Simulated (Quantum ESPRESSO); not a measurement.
**CaF2 (Fluorite): how pressure shifts the optical phonon**

Aim: the Grüneisen parameter and the pressure coefficient of an optical mode of CaF2 (Fluorite).

Main program and level: Quantum ESPRESSO 7.5; DFT LDA, scalar-relativistic, plane waves, PseudoDojo norm-conserving pseudopotentials.

## (1) The relaxed structure

It takes space group Fm-3m (No. 225, cubic). The conventional cell has a = 5.320 Å, b = 5.320 Å, c = 5.320 Å, α = 90.00°, β = 90.00°, γ = 90.00°. Ca has 8 F at 2.30 Å nearest. Nearest to F lie 4 Ca at 2.30 Å. Farther neighbours and most contacts between anions are not listed.

This is the cell after its relaxation at this level of theory, not the database cell from which that began.

## (2) Runs at several volumes

The relaxed cell is scaled uniformly; in this structure symmetry fixes all atoms, so nothing has to be relaxed anew. Each volume gets a ground state and a response at Γ. The mode followed is the highest one without the macroscopic field, of symmetry T2g; longitudinal polar modes lie higher. Cutoff 92 Ry, k mesh 8×8×8.

From the response at V/V₀ = 0.94:

Output:

```text
[banners, grids, parts of the stress and lines that vanish by symmetry left out]
Program PHONON v.7.5
     Reading xml data from directory:

[...]
Exchange-correlation= PW
                           (   1   4   0   0   0   0   0)
[...]
kinetic-energy cut-off    =      92.0000  Ry
     charge density cut-off    =     368.0000  Ry
     convergence threshold     =      1.0E-18
[...]
Exchange-correlation= PW
                           (   1   4   0   0   0   0   0)
[...]
q = (   0.0000000   0.0000000   0.0000000 )
     49 Sym.Ops. (with q -> -q+G )
     G cutoff =  452.1000  (  28571 G-vectors)     FFT grid: ( 45, 45, 45)
     number of k points=    29
[...]
Mode symmetry, O_h (m-3m)  point group:
[...]
Dielectric constant
[...]
End of electric fields calculation
          Dielectric constant in cartesian axis
          (       2.409203674       0.000000000       0.000000000 )
          (       0.000000000       2.409203674      -0.000000000 )
          (       0.000000000       0.000000000       2.409203674 )
          Effective charges (d Force / dE) in cartesian axis without acoustic sum rule applied (asr)
           atom    1  Ca    Mean Z*:        2.40030
      Ex  (        2.40030        0.00000        0.00000 )
      Ey  (        0.00000        2.40030       -0.00000 )
      Ez  (        0.00000       -0.00000        2.40030 )
           atom    2  F     Mean Z*:       -1.20005
      Ex  (       -1.20005        0.00000        0.00000 )
      Ey  (        0.00000       -1.20005       -0.00000 )
      Ez  (        0.00000       -0.00000       -1.20005 )
           atom    3  F     Mean Z*:       -1.20005
      Ex  (       -1.20005        0.00000        0.00000 )
      Ey  (        0.00000       -1.20005       -0.00000 )
      Ez  (        0.00000       -0.00000       -1.20005 )
          Effective charges Sum: Mean:        0.00020
[...]
Effective charges (d Force / dE) in cartesian axis with asr applied:
           atom    1  Ca    Mean Z*:        2.40023
[...]
atom    2  F     Mean Z*:       -1.20012
[...]
atom    3  F     Mean Z*:       -1.20012
[...]
Representation #   1 modes #   1   2   3
[...]
End of self-consistent calculation
     Convergence has been achieved
     Representation #   2 modes #   4   5   6
[...]
End of self-consistent calculation
     Convergence has been achieved
     Representation #   3 modes #   7   8   9
[...]
End of self-consistent calculation
     Convergence has been achieved
[...]
Dielectric constant in cartesian axis
          (       2.409203674       0.000000000       0.000000000 )
          (       0.000000000       2.409203674      -0.000000000 )
          (       0.000000000       0.000000000       2.409203674 )
          Effective charges (d Force / dE) in cartesian axis without acoustic sum rule applied (asr)
           atom    1  Ca    Mean Z*:        2.40030
      Ex  (        2.40030        0.00000        0.00000 )
      Ey  (        0.00000        2.40030       -0.00000 )
      Ez  (        0.00000       -0.00000        2.40030 )
           atom    2  F     Mean Z*:       -1.20005
      Ex  (       -1.20005        0.00000        0.00000 )
      Ey  (        0.00000       -1.20005       -0.00000 )
      Ez  (        0.00000       -0.00000       -1.20005 )
           atom    3  F     Mean Z*:       -1.20005
      Ex  (       -1.20005        0.00000        0.00000 )
      Ey  (        0.00000       -1.20005       -0.00000 )
      Ez  (        0.00000       -0.00000       -1.20005 )
          Effective charges Sum: Mean:        0.00020
[...]
Effective charges (d Force / dE) in cartesian axis with asr applied:
           atom    1  Ca    Mean Z*:        2.40023
[...]
atom    2  F     Mean Z*:       -1.20012
[...]
atom    3  F     Mean Z*:       -1.20012
[...]
q = (    0.000000000   0.000000000   0.000000000 )
[...]
freq (    1) =      -0.050003 [THz] =      -1.667930 [cm-1]
     freq (    2) =      -0.050003 [THz] =      -1.667930 [cm-1]
     freq (    3) =      -0.050003 [THz] =      -1.667930 [cm-1]
     freq (    4) =       9.705681 [THz] =     323.746667 [cm-1]
     freq (    5) =       9.705681 [THz] =     323.746667 [cm-1]
     freq (    6) =       9.705681 [THz] =     323.746667 [cm-1]
     freq (    7) =      11.250732 [THz] =     375.284013 [cm-1]
     freq (    8) =      11.250732 [THz] =     375.284013 [cm-1]
     freq (    9) =      11.250732 [THz] =     375.284013 [cm-1]
[...]
Mode symmetry, O_h (m-3m)  point group:
     freq (   1-   3) =         -1.7  [cm-1]   --> T_1u G_15  G_4- I
     freq (   4-   6) =        323.7  [cm-1]   --> T_1u G_15  G_4- I
     freq (   7-   9) =        375.3  [cm-1]   --> T_2g G_25' G_5+ R

   JOB DONE.
```

One volume, V/V₀ = 1.03, is held back as a test.

| V/V₀ | volume (Å³/atom) | pressure (GPa) | ω (cm⁻¹) |
| --- | --- | --- | --- |
| 0.94 | 11.797 | 7.24 | 375.28 |
| 0.97 | 12.174 | 3.31 | 356.85 |
| 1 | 12.550 | -0.01 | 339.57 |
| 1.03 | 12.927 | -2.82 | held back |
| 1.06 | 13.303 | -5.20 | 308.14 |

## (3) The fit

The mode Grüneisen parameter is γ = −d ln ω / d ln V.

| ln(V/V₀) | ln ω |
| --- | --- |
| -0.0619 | 5.9277 |
| -0.0305 | 5.8773 |
| 0.0000 | 5.8277 |
| 0.0583 | 5.7306 |

A straight line through these points has the slope -1.642, so γ = 1.64; at V/V₀ = 1.03 it predicts ω = exp(5.8268 − 0.0485) = 323.20 cm⁻¹.

A parabola of pressure against ln V through V/V₀ = 0.97, 1 and 1.03 gives the bulk modulus B = −dP/d ln V = 102 GPa at V₀. With ω₀ from the fitted line the pressure coefficient follows as dω/dP = γ ω₀ / B = 1.64 × 339.3 / 102 = 5.47 cm⁻¹/GPa.

## (4) The run that was held back

Output:

```text
[banners, grids, parts of the stress and lines that vanish by symmetry left out]
[banner, memory and clock lines left out]
Program PHONON v.7.5

[...]
Exchange-correlation= PW
                           (   1   4   0   0   0   0   0)
[...]
kinetic-energy cut-off    =      92.0000  Ry
     charge density cut-off    =     368.0000  Ry
     convergence threshold     =      1.0E-18
[...]
Exchange-correlation= PW
                           (   1   4   0   0   0   0   0)
[...]
q = (   0.0000000   0.0000000   0.0000000 )
     49 Sym.Ops. (with q -> -q+G )
     G cutoff =  480.5155  (  30923 G-vectors)     FFT grid: ( 45, 45, 45)
     number of k points=    29
[...]
Mode symmetry, O_h (m-3m)  point group:
[...]
Dielectric constant
[...]
End of electric fields calculation
          Dielectric constant in cartesian axis
          (       2.344439500       0.000000000       0.000000000 )
          (      -0.000000000       2.344439500      -0.000000000 )
          (      -0.000000000      -0.000000000       2.344439500 )
          Effective charges (d Force / dE) in cartesian axis without acoustic sum rule applied (asr)
           atom    1  Ca    Mean Z*:        2.37469
      Ex  (        2.37469       -0.00000        0.00000 )
      Ey  (       -0.00000        2.37469       -0.00000 )
      Ez  (        0.00000       -0.00000        2.37469 )
           atom    2  F     Mean Z*:       -1.18724
      Ex  (       -1.18724       -0.00000       -0.00000 )
      Ey  (       -0.00000       -1.18724       -0.00000 )
      Ez  (       -0.00000        0.00000       -1.18724 )
[...]
(      -0.000000000      -0.000000000       2.344439500 )
          Effective charges (d Force / dE) in cartesian axis without acoustic sum rule applied (asr)
           atom    1  Ca    Mean Z*:        2.37469
      Ex  (        2.37469       -0.00000        0.00000 )
      Ey  (       -0.00000        2.37469       -0.00000 )
      Ez  (        0.00000       -0.00000        2.37469 )
           atom    2  F     Mean Z*:       -1.18724
      Ex  (       -1.18724       -0.00000       -0.00000 )
      Ey  (       -0.00000       -1.18724       -0.00000 )
      Ez  (       -0.00000        0.00000       -1.18724 )
           atom    3  F     Mean Z*:       -1.18724
      Ex  (       -1.18724        0.00000       -0.00000 )
      Ey  (        0.00000       -1.18724        0.00000 )
      Ez  (       -0.00000        0.00000       -1.18724 )
          Effective charges Sum: Mean:        0.00021
[...]
Effective charges (d Force / dE) in cartesian axis with asr applied:
           atom    1  Ca    Mean Z*:        2.37462
[...]
atom    2  F     Mean Z*:       -1.18731
[...]
atom    3  F     Mean Z*:       -1.18731
[...]
q = (    0.000000000   0.000000000   0.000000000 )
[...]
freq (    1) =      -0.084219 [THz] =      -2.809228 [cm-1]
     freq (    2) =      -0.084219 [THz] =      -2.809228 [cm-1]
     freq (    3) =      -0.084219 [THz] =      -2.809228 [cm-1]
     freq (    4) =       7.725733 [THz] =     257.702704 [cm-1]
     freq (    5) =       7.725733 [THz] =     257.702704 [cm-1]
     freq (    6) =       7.725733 [THz] =     257.702704 [cm-1]
     freq (    7) =       9.694126 [THz] =     323.361229 [cm-1]
     freq (    8) =       9.694126 [THz] =     323.361229 [cm-1]
     freq (    9) =       9.694126 [THz] =     323.361229 [cm-1]
[...]
Mode symmetry, O_h (m-3m)  point group:
     freq (   1-   3) =         -2.8  [cm-1]   --> T_1u G_15  G_4- I
     freq (   4-   6) =        257.7  [cm-1]   --> T_1u G_15  G_4- I
     freq (   7-   9) =        323.4  [cm-1]   --> T_2g G_25' G_5+ R
```

It gives 323.36 cm⁻¹ against the predicted 323.20 cm⁻¹, a miss of 0.2 cm⁻¹.

## (5) Summary of results

```json
{
  "mode Grüneisen parameter": "1.642",
  "bulk modulus": "102 GPa",
  "pressure coefficient": "5.47 cm⁻¹/GPa"
}
```

What this shows: The highest optical mode of CaF2 (Fluorite) without the LO-TO term stiffens by 5.47 cm⁻¹ a GPa near the relaxed volume, with γ = 1.64. The power law meets all 5 runs within 0.09 %; between neighbouring volumes γ runs from 1.60 to 1.68. Such a coefficient turns a measured shift of this mode into a hydrostatic stress; uniaxial or biaxial stress splits the mode and needs deformation potentials. These are harmonic values at zero temperature for the structure held cubic, which a run at Γ can't show to be stable; the bulk modulus rests on three points.

Wall times in the study that this comes from, which may hold more runs than are used here (LDA, CaF2, 3 atoms, k-mesh 8×8×8, cutoff 92 Ry), all on 4 MPI ranks of Arm Neoverse V1, shared host:

| program | run | runs | wall time |
| --- | --- | --- | --- |
| Quantum ESPRESSO's pw.x | SCF | 5 | 13 to 15 s each |
| Quantum ESPRESSO's ph.x | phonons by linear response | 5 | 4.5 to 4.7 min each |

Each time is that of one step. Some steps read the files of earlier runs, which need not all be listed here.

[Host names and launcher messages were left out of these logs when they were recorded.]

[Logs are printed without paths, hosts, clocks, repeated set-up lines and the standing remarks that a program may print on its own settings, such as how far it seeks lower states.]

[Hosts, paths, dates, database ids (printed as entryN), source tags and the programs' standing remarks are cut or masked in the printed files.]
